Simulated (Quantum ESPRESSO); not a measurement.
# Monolayer H-WTe2: surface electronic structure, part 10 of 10

Aim: the bands that angle-resolved photoemission would see on monolayer H-WTe2, and the vacuum level. Spin–orbit coupling is left out of the bands unless a step names it.

Quantum ESPRESSO 7.5; DFT, PBEsol, plane waves, ultrasoft GBRV pseudopotentials, scalar-relativistic.

So far. Step 2 (The crystal that the slab is cut from): At this level the gap is 0.94 eV on the k-mesh of the self-consistent run, which can miss the band edges. Step 9 (Maps in the surface zone): In the map at -0.30 eV the intensity peaks 1.05 Å⁻¹ from the map's centre (the map runs past the first zone), and 27 % of the points pass 30 % of that peak; the grid step of 0.11 Å⁻¹ is coarse against sharp contours.

### 12. Projected DOS and spectra

Level of this step: DFT, PBEsol, plane waves, ultrasoft GBRV pseudopotentials, scalar-relativistic; changed: diagonalization = "cg", degauss = 0.01984 (Quantum ESPRESSO).

projwfc.x splits the states by atom and shell, which the spectra need, since each shell has its own cross section.

The input, projwfc.in:

```
&projwfc
  prefix = 'pes'
  outdir = './tmp'
  filpdos = 'pes'
  ngauss = 0
  degauss = 0.00882
  DeltaE = 0.05
  Emin = -28.28
  Emax = 13.72
/
```

Command:

```sh
OMP_NUM_THREADS=1 mpirun -n 4 projwfc.x -in projwfc.in > projwfc.out
```

Output:

```text
[banner, memory and clock lines left out]
Program PROJWFC v.7.5 starts

          URL

     ./tmp/pes.save/

     IMPORTANT: XC functional enforced from input :
     Exchange-correlation= PBESOL
                           (   1   4  10   8   0   0   0)
     Any further DFT definition will be discarded
     Please, verify this is what you really want

     negative rho (up, down):  6.808E-02 0.000E+00

     Gaussian broadening (read from input): ngauss,degauss=   0    0.008820

     Calling projwave ....
     one sub-group per band group will be used

     linear algebra parallelized on   4 procs

  Problem Sizes
  natomwfc =           21
  nx       =           11
  nbnd     =           21
  nkstot   =           19
  npwx     =         1398
  nkb      =           52

     Atomic states used for projection
     (read from pseudopotential files):

     state #   1: atom   1 (Te ), wfc  1 (l=0 m= 1)
     state #   2: atom   1 (Te ), wfc  2 (l=1 m= 1)
     state #   3: atom   1 (Te ), wfc  2 (l=1 m= 2)
     state #   4: atom   1 (Te ), wfc  2 (l=1 m= 3)
     state #   5: atom   2 (W  ), wfc  1 (l=0 m= 1)
     state #   6: atom   2 (W  ), wfc  2 (l=1 m= 1)
     state #   7: atom   2 (W  ), wfc  2 (l=1 m= 2)
     state #   8: atom   2 (W  ), wfc  2 (l=1 m= 3)
     state #   9: atom   2 (W  ), wfc  3 (l=2 m= 1)
     state #  10: atom   2 (W  ), wfc  3 (l=2 m= 2)
     state #  11: atom   2 (W  ), wfc  3 (l=2 m= 3)
     state #  12: atom   2 (W  ), wfc  3 (l=2 m= 4)
     state #  13: atom   2 (W  ), wfc  3 (l=2 m= 5)
     state #  14: atom   2 (W  ), wfc  4 (l=0 m= 1)
     state #  15: atom   2 (W  ), wfc  5 (l=1 m= 1)
     state #  16: atom   2 (W  ), wfc  5 (l=1 m= 2)
     state #  17: atom   2 (W  ), wfc  5 (l=1 m= 3)
     state #  18: atom   3 (Te ), wfc  1 (l=0 m= 1)
     state #  19: atom   3 (Te ), wfc  2 (l=1 m= 1)
     state #  20: atom   3 (Te ), wfc  2 (l=1 m= 2)
     state #  21: atom   3 (Te ), wfc  2 (l=1 m= 3)

 k =   0.0000000000  0.0000000000  0.0000000000
==== e(   1) =   -72.71173 eV ====
     psi = 0.976*[#   5]+0.009*[#   2]+0.009*[#  19]+0.002*[#  14]+0.001*[#   1]
          +0.001*[#  18]
    |psi|^2 = 1.000
==== e(   2) =   -36.97230 eV ====
     psi = 0.984*[#   6]+0.004*[#  15]+0.004*[#   2]+0.004*[#  19]+0.002*[#   1]
          +0.002*[#  18]
    |psi|^2 = 1.000
==== e(   3) =   -36.85383 eV ====
     psi = 0.493*[#   7]+0.493*[#   8]+0.006*[#  16]+0.006*[#  17]
    |psi|^2 = 1.000
==== e(   4) =   -36.85383 eV ====
     psi = 0.493*[#   7]+0.493*[#   8]+0.006*[#  16]+0.006*[#  17]
    |psi|^2 = 1.000
==== e(   5) =   -12.24921 eV ====
     psi = 0.356*[#  14]+0.310*[#   1]+0.310*[#  18]+0.007*[#   5]+0.006*[#   2]
          +0.006*[#  19]+0.004*[#   9]
    |psi|^2 = 0.999
==== e(   6) =   -11.09211 eV ====
     psi = 0.467*[#  15]+0.262*[#   1]+0.262*[#  18]+0.009*[#   6]
    |psi|^2 = 0.999
==== e(   7) =    -4.77482 eV ====
     psi = 0.281*[#   2]+0.281*[#  19]+0.196*[#   9]+0.107*[#  14]+0.055*[#   1]
          +0.055*[#  18]+0.012*[#   5]
    |psi|^2 = 0.987
==== e(   8) =    -1.15949 eV ====
     psi = 0.494*[#   2]+0.494*[#  19]+0.007*[#   6]
    |psi|^2 = 0.996
==== e(   9) =    -0.54968 eV ====
     psi = 0.389*[#  12]+0.389*[#  13]+0.053*[#   3]+0.053*[#   4]+0.053*[#  20]
          +0.053*[#  21]+0.001*[#  16]+0.001*[#  17]
    |psi|^2 = 0.993
==== e(  10) =    -0.54968 eV ====
     psi = 0.389*[#  12]+0.389*[#  13]+0.053*[#   3]+0.053*[#   4]+0.053*[#  20]
          +0.053*[#  21]+0.001*[#  16]+0.001*[#  17]
    |psi|^2 = 0.993
==== e(  11) =     0.39781 eV ====
     psi = 0.726*[#   9]+0.115*[#   2]+0.115*[#  19]+0.007*[#   1]+0.007*[#  18]
          +0.001*[#   5]+0.001*[#  14]
    |psi|^2 = 0.972
==== e(  12) =     0.41522 eV ====
     psi = 0.375*[#  10]+0.375*[#  11]+0.060*[#   3]+0.060*[#   4]+0.060*[#  20]
          +0.060*[#  21]
    |psi|^2 = 0.991
==== e(  13) =     0.41522 eV ====
     psi = 0.375*[#  10]+0.375*[#  11]+0.060*[#   3]+0.060*[#   4]+0.060*[#  20]
          +0.060*[#  21]
    |psi|^2 = 0.991
==== e(  14) =     4.53338 eV ====
     psi = 0.186*[#   3]+0.186*[#   4]+0.186*[#  20]+0.186*[#  21]+0.114*[#  10]
          +0.114*[#  11]
    |psi|^2 = 0.972
==== e(  15) =     4.53338 eV ====
     psi = 0.186*[#   3]+0.186*[#   4]+0.186*[#  20]+0.186*[#  21]+0.114*[#  10]
          +0.114*[#  11]
    |psi|^2 = 0.972
==== e(  16) =     4.78657 eV ====
     psi = 0.186*[#   3]+0.186*[#   4]+0.186*[#  20]+0.186*[#  21]+0.104*[#  12]
          +0.104*[#  13]+0.018*[#  16]+0.018*[#  17]
    |psi|^2 = 0.990
[...]
psi = 0.186*[#   3]+0.186*[#   4]+0.186*[#  20]+0.186*[#  21]+0.104*[#  12]
          +0.104*[#  13]+0.018*[#  16]+0.018*[#  17]
[...]
psi = 0.090*[#  14]+0.025*[#   9]+0.023*[#   1]+0.023*[#  18]+0.017*[#   2]
          +0.017*[#  19]
[...]
psi = 0.037*[#  15]+0.014*[#   1]+0.014*[#  18]
[...]
psi = 0.143*[#  14]+0.035*[#   1]+0.035*[#  18]+0.025*[#   2]+0.025*[#  19]
          +0.021*[#   9]+0.001*[#   5]
[...]
psi = 0.235*[#  14]+0.051*[#   1]+0.051*[#  18]+0.030*[#   2]+0.030*[#  19]

[...]
k =   0.0000000000  0.0962250450  0.0000000000
[...]
+0.002*[#  18]
[...]
psi = 0.493*[#   7]+0.493*[#   8]+0.006*[#  16]+0.006*[#  17]
[...]
+0.008*[#   5]+0.006*[#   2]+0.006*[#  19]+0.005*[#   9]+0.003*[#   3]
          +0.003*[#   4]+0.003*[#  20]+0.003*[#  21]
[...]
+0.003*[#  11]+0.001*[#   3]+0.001*[#   4]+0.001*[#  20]+0.001*[#  21]

[...]
+0.054*[#  18]+0.011*[#   5]+0.003*[#  16]+0.003*[#  17]
[...]
+0.006*[#   4]+0.006*[#  20]+0.006*[#  21]+0.005*[#   6]
[...]
+0.061*[#  21]+0.013*[#  14]+0.007*[#   1]+0.007*[#  18]+0.006*[#   9]
          +0.003*[#  16]+0.003*[#  17]
[...]
+0.057*[#  21]+0.004*[#  16]+0.004*[#  17]
[...]
+0.067*[#  21]
[...]
+0.073*[#  21]+0.061*[#   2]+0.061*[#  19]+0.009*[#  15]+0.002*[#   1]
          +0.002*[#  18]+0.002*[#   6]
[...]
+0.006*[#   1]+0.006*[#  18]+0.005*[#  16]+0.005*[#  17]
[...]
+0.119*[#  13]+0.043*[#  14]+0.024*[#   1]+0.024*[#  18]+0.015*[#   2]
          +0.015*[#  19]+0.005*[#  16]+0.005*[#  17]+0.001*[#   9]
[...]
+0.149*[#  21]+0.028*[#   1]+0.028*[#  18]+0.013*[#  15]+0.003*[#   2]
          +0.003*[#  19]
[...]
+0.114*[#  13]+0.019*[#  16]+0.019*[#  17]
[...]
+0.007*[#  20]+0.007*[#  21]+0.001*[#  12]+0.001*[#  13]
[...]
+0.007*[#  21]+0.006*[#   5]+0.004*[#  12]+0.004*[#  13]
[...]
k =   0.0000000000  0.2886751350  0.0000000000
[...]
+0.002*[#   3]+0.002*[#   4]+0.002*[#  20]+0.002*[#  21]
[...]
psi = 0.493*[#   7]+0.493*[#   8]+0.006*[#  16]+0.006*[#  17]
[...]
+0.002*[#   7]+0.002*[#   8]
[...]
+0.002*[#   7]+0.002*[#   8]
[...]
+0.001*[#   7]+0.001*[#   8]
[...]
+0.008*[#  18]
[...]
+0.001*[#  10]+0.001*[#  11]
[...]
+0.011*[#  21]+0.009*[#  14]+0.008*[#   1]+0.008*[#  18]
[...]
+0.097*[#  21]+0.026*[#  16]+0.026*[#  17]
[...]
+0.013*[#  18]+0.012*[#  14]+0.002*[#  16]+0.002*[#  17]
[...]
+0.134*[#  21]+0.011*[#  16]+0.011*[#  17]
[...]
+0.007*[#  21]+0.006*[#  12]+0.006*[#  13]
[...]
k =   0.0000000000  0.3849001800  0.0000000000
[...]
+0.001*[#  17]+0.001*[#  14]
[...]
+0.001*[#   1]+0.001*[#   2]+0.001*[#  18]+0.001*[#  19]
[...]
+0.001*[#   4]+0.001*[#  20]+0.001*[#  21]
[...]
+0.141*[#  21]+0.039*[#  16]+0.039*[#  17]
[...]
+0.087*[#  21]+0.005*[#  16]+0.005*[#  17]
[...]
k =   0.0000000000  0.4811252250  0.0000000000
[...]
+0.004*[#  17]+0.001*[#   1]+0.001*[#  18]
[...]
k =   0.0000000000 -0.5773502700  0.0000000000
[...]
k =   0.0833333333  0.1443375674  0.0000000000
[...]
psi = 0.493*[#   7]+0.493*[#   8]+0.006*[#  16]+0.006*[#  17]
[...]
k =   0.0833333333  0.2405626124  0.0000000000
[...]
psi = 0.493*[#   7]+0.493*[#   8]+0.006*[#  16]+0.006*[#  17]
[...]
k =   0.0833333333  0.3367876574  0.0000000000
[...]
psi = 0.493*[#   7]+0.493*[#   8]+0.005*[#  16]+0.005*[#  17]
[...]
k =   0.0833333333  0.4330127024  0.0000000000
[...]
k =   0.0833333333  0.5292377474  0.0000000000
[...]
k =   0.1666666667  0.2886751347  0.0000000000
[...]
psi = 0.493*[#   7]+0.493*[#   8]+0.005*[#  16]+0.005*[#  17]
[...]
k =   0.1666666667  0.3849001797  0.0000000000
[...]
k =   0.1666666667  0.4811252247  0.0000000000
[...]
k =   0.1666666667  0.5773502697  0.0000000000
[...]
+0.027*[#  19]+0.007*[#  12]+0.007*[#  13]+0.006*[#  14]
[...]
k =   0.2500000000  0.4330127021  0.0000000000
[...]
+0.006*[#   3]+0.006*[#   4]+0.006*[#  20]+0.006*[#  21]
[...]
+0.001*[#   7]+0.001*[#   8]
[...]
+0.003*[#  18]+0.002*[#   6]
[...]
+0.030*[#  15]+0.003*[#   6]
[...]
+0.003*[#   2]+0.003*[#  19]+0.002*[#   1]+0.002*[#  18]
[...]
+0.006*[#  16]+0.006*[#  17]
[...]
+0.005*[#   3]+0.005*[#   4]+0.005*[#  20]+0.005*[#  21]
[...]
k =   0.2500000000  0.5292377471  0.0000000000
[...]
+0.003*[#  21]+0.001*[#  16]+0.001*[#  17]
[...]
+0.001*[#  18]+0.001*[#  16]+0.001*[#  17]
[...]
+0.001*[#   3]+0.001*[#   4]+0.001*[#  20]+0.001*[#  21]
[...]
+0.005*[#   2]+0.005*[#  19]
[...]
+0.004*[#  16]+0.004*[#  17]
[...]
+0.095*[#  21]+0.004*[#  15]+0.001*[#   1]+0.001*[#  18]
[...]
+0.005*[#  20]+0.005*[#  21]+0.004*[#   1]+0.004*[#  18]
[...]
+0.013*[#   2]+0.013*[#  19]+0.009*[#   5]
[...]
+0.040*[#  18]+0.005*[#   3]+0.005*[#   4]+0.005*[#  20]+0.005*[#  21]
[...]
+0.021*[#   3]+0.021*[#   4]+0.021*[#  20]+0.021*[#  21]+0.017*[#   2]
          +0.017*[#  19]+0.004*[#   1]+0.004*[#  18]+0.003*[#   9]+0.003*[#   5]

[...]
+0.005*[#   1]+0.005*[#   3]+0.005*[#   4]+0.005*[#  18]+0.005*[#  20]
[...]
+0.019*[#  19]+0.013*[#  14]+0.007*[#  12]+0.007*[#  13]+0.003*[#   9]
          +0.002*[#   3]+0.002*[#   4]+0.002*[#  20]+0.002*[#  21]
[...]
k =   0.3333333333  0.5773502694  0.0000000000
[...]
+0.002*[#  18]+0.001*[#  12]+0.001*[#  13]
[...]
+0.002*[#  21]
[...]
+0.032*[#  13]+0.004*[#   2]+0.004*[#  19]+0.003*[#   7]+0.003*[#   8]

[...]
psi = 0.414*[#   1]+0.414*[#  18]+0.086*[#  10]+0.086*[#  11]
[...]
+0.148*[#   9]+0.004*[#   5]
[...]
+0.150*[#  21]
[...]
+0.116*[#  17]+0.047*[#  12]+0.047*[#  13]+0.004*[#   7]+0.004*[#   8]

[...]
+0.006*[#   6]
[...]
+0.061*[#  18]+0.023*[#  16]+0.023*[#  17]+0.004*[#   7]+0.004*[#   8]

[...]
+0.040*[#  18]
[...]
+0.053*[#  21]+0.024*[#  16]+0.024*[#  17]
[...]
==== e(  14) =     2.53872 eV ====
     psi = 0.792*[#   9]+0.143*[#  14]+0.012*[#   3]+0.012*[#   4]+0.012*[#  20]
          +0.012*[#  21]
    |psi|^2 = 0.983
==== e(  15) =     3.01620 eV ====
     psi = 0.270*[#  10]+0.270*[#  11]+0.094*[#   3]+0.094*[#   4]+0.094*[#  20]
          +0.094*[#  21]
    |psi|^2 = 0.914
==== e(  16) =     4.21092 eV ====
     psi = 0.326*[#  12]+0.326*[#  13]+0.147*[#   2]+0.147*[#  19]+0.009*[#  16]
          +0.009*[#  17]+0.006*[#   1]+0.006*[#  18]
    |psi|^2 = 0.978
==== e(  17) =     5.25366 eV ====
     psi = 0.475*[#  14]+0.063*[#   3]+0.063*[#   4]+0.063*[#  20]+0.063*[#  21]
          +0.044*[#   9]+0.011*[#   5]
    |psi|^2 = 0.781
==== e(  18) =     5.99126 eV ====
     psi = 0.251*[#  10]+0.251*[#  11]+0.195*[#   2]+0.195*[#  19]+0.045*[#   1]
          +0.045*[#  18]
    |psi|^2 = 0.984
==== e(  19) =     6.24790 eV ====
     psi = 0.220*[#  16]+0.220*[#  17]+0.070*[#  12]+0.070*[#  13]+0.019*[#   3]
          +0.019*[#   4]+0.019*[#  20]+0.019*[#  21]
    |psi|^2 = 0.658
==== e(  20) =     8.20793 eV ====
     psi = 0.137*[#  15]+0.008*[#   3]+0.008*[#   4]+0.008*[#  20]+0.008*[#  21]
          +0.002*[#   6]
    |psi|^2 = 0.172
==== e(  21) =     9.60123 eV ====
     psi = 0.213*[#  16]+0.213*[#  17]+0.033*[#   1]+0.033*[#  18]+0.024*[#   2]
          +0.024*[#  19]+0.014*[#  12]+0.014*[#  13]
    |psi|^2 = 0.571

Lowdin Charges:

     Atom #   1: total charge =   5.3967, s =  1.5683,
     Atom #   1: total charge =   5.3967, p =  3.8284, pz=  1.4281, px=  1.2002, py=  1.2002,
     Atom #   1: total charge =   5.3967, d =  0.0000, dz2=  0.0000, dxz=  0.0000, dyz=  0.0000, dx2-y2=  0.0000, dxy=  0.0000,
     Atom #   2: total charge =  15.0863, s =  2.5225,
     Atom #   2: total charge =  15.0863, p =  7.4211, pz=  2.5135, px=  2.4538, py=  2.4538,
     Atom #   2: total charge =  15.0863, d =  5.1427, dz2=  1.0590, dxz=  1.0230, dyz=  1.0230, dx2-y2=  1.0189, dxy=  1.0189,
     Atom #   3: total charge =   5.3967, s =  1.5683,
     Atom #   3: total charge =   5.3967, p =  3.8284, pz=  1.4281, px=  1.2002, py=  1.2002,
     Atom #   3: total charge =   5.3967, d =  0.0000, dz2=  0.0000, dxz=  0.0000, dyz=  0.0000, dx2-y2=  0.0000, dxy=  0.0000,
     Spilling Parameter:   0.0046
```

Elapsed: 1.1 s, on 4 MPI ranks of Arm Neoverse V2, shared host.

The run finished with changed settings (diagonalization = "cg" and degauss = 0.01984); it serves as a test.

The two runs compared:

```
                                                                             quantity  this run  sound run  difference
                                                           gap from the DOS mesh (eV)     1.265      1.262     0.00300
share of occupied states in no projected shell (of the occupied states in the window)    0.0068     0.0066      2.0e-4
```

### 13. What came out

```
ionisation potential          : 4.66 eV
electron affinity (Kohn–Sham) : 3.46 eV
```

The valence top of monolayer H-WTe2 lies 4.66 eV below the vacuum and the lowest empty level 3.46 eV. The gap on the path is indirect, from K to a point between K and Γ. The scalar-relativistic gap is 0.33 eV wider than in the crystal as given, the usual direction, since the bands that disperse along the stacking narrow in few sheets; relaxation of the sheet may add to it. At 21.2 eV the valence spectrum has its highest listed peaks within 10.8 eV at 0.4 eV (W 5d), 0.8 eV (W 5d), 1.4 eV (W 5d), 2.0 eV (W 5d) and 2.6 eV (W 5d). At 1486.7 eV the valence spectrum has its highest listed peaks within 13 eV at 0.4 eV (W 5d), 0.8 eV (W 5d), 1.5 eV (W 5d), 1.9 eV (W 5d) and 2.6 eV (W 5d). The shell named is the one with most of the intensity, cross sections included, not always the one with most states there. In the main run, from 1486.7 eV towards hard X-rays the Te 5s share grows by 16 points, as its cross section falls more slowly with photon energy than those of the shells it gains on. The structure comes from a computed Materials Project entry, not from a measurement. This polytype is metastable: WTe2 sheets take the distorted T′ form. Where the k-mesh misses a band edge that the path finds, ionisation potential and affinity are moved to the path's edges (step: bands potential). Spin–orbit coupling is left out, which matters for the heavy atoms here. The affinity uses the Kohn–Sham gap, which is too small, so the true affinity is lower and the true ionisation potential usually higher.

[Logs are printed without paths, hosts, clocks, repeated set-up lines and the standing remarks that a program may print on its own settings, such as how far it seeks lower states.]

[Hosts, paths, dates, database ids (printed as entryN), source tags and the programs' standing remarks are cut or masked in the printed files.]

[Maps of the electrostatic potential energy from the unnamed code leave out the sawtooth potential of an applied field or a dipole correction, so their vacuum need not be flat; work functions include it.]
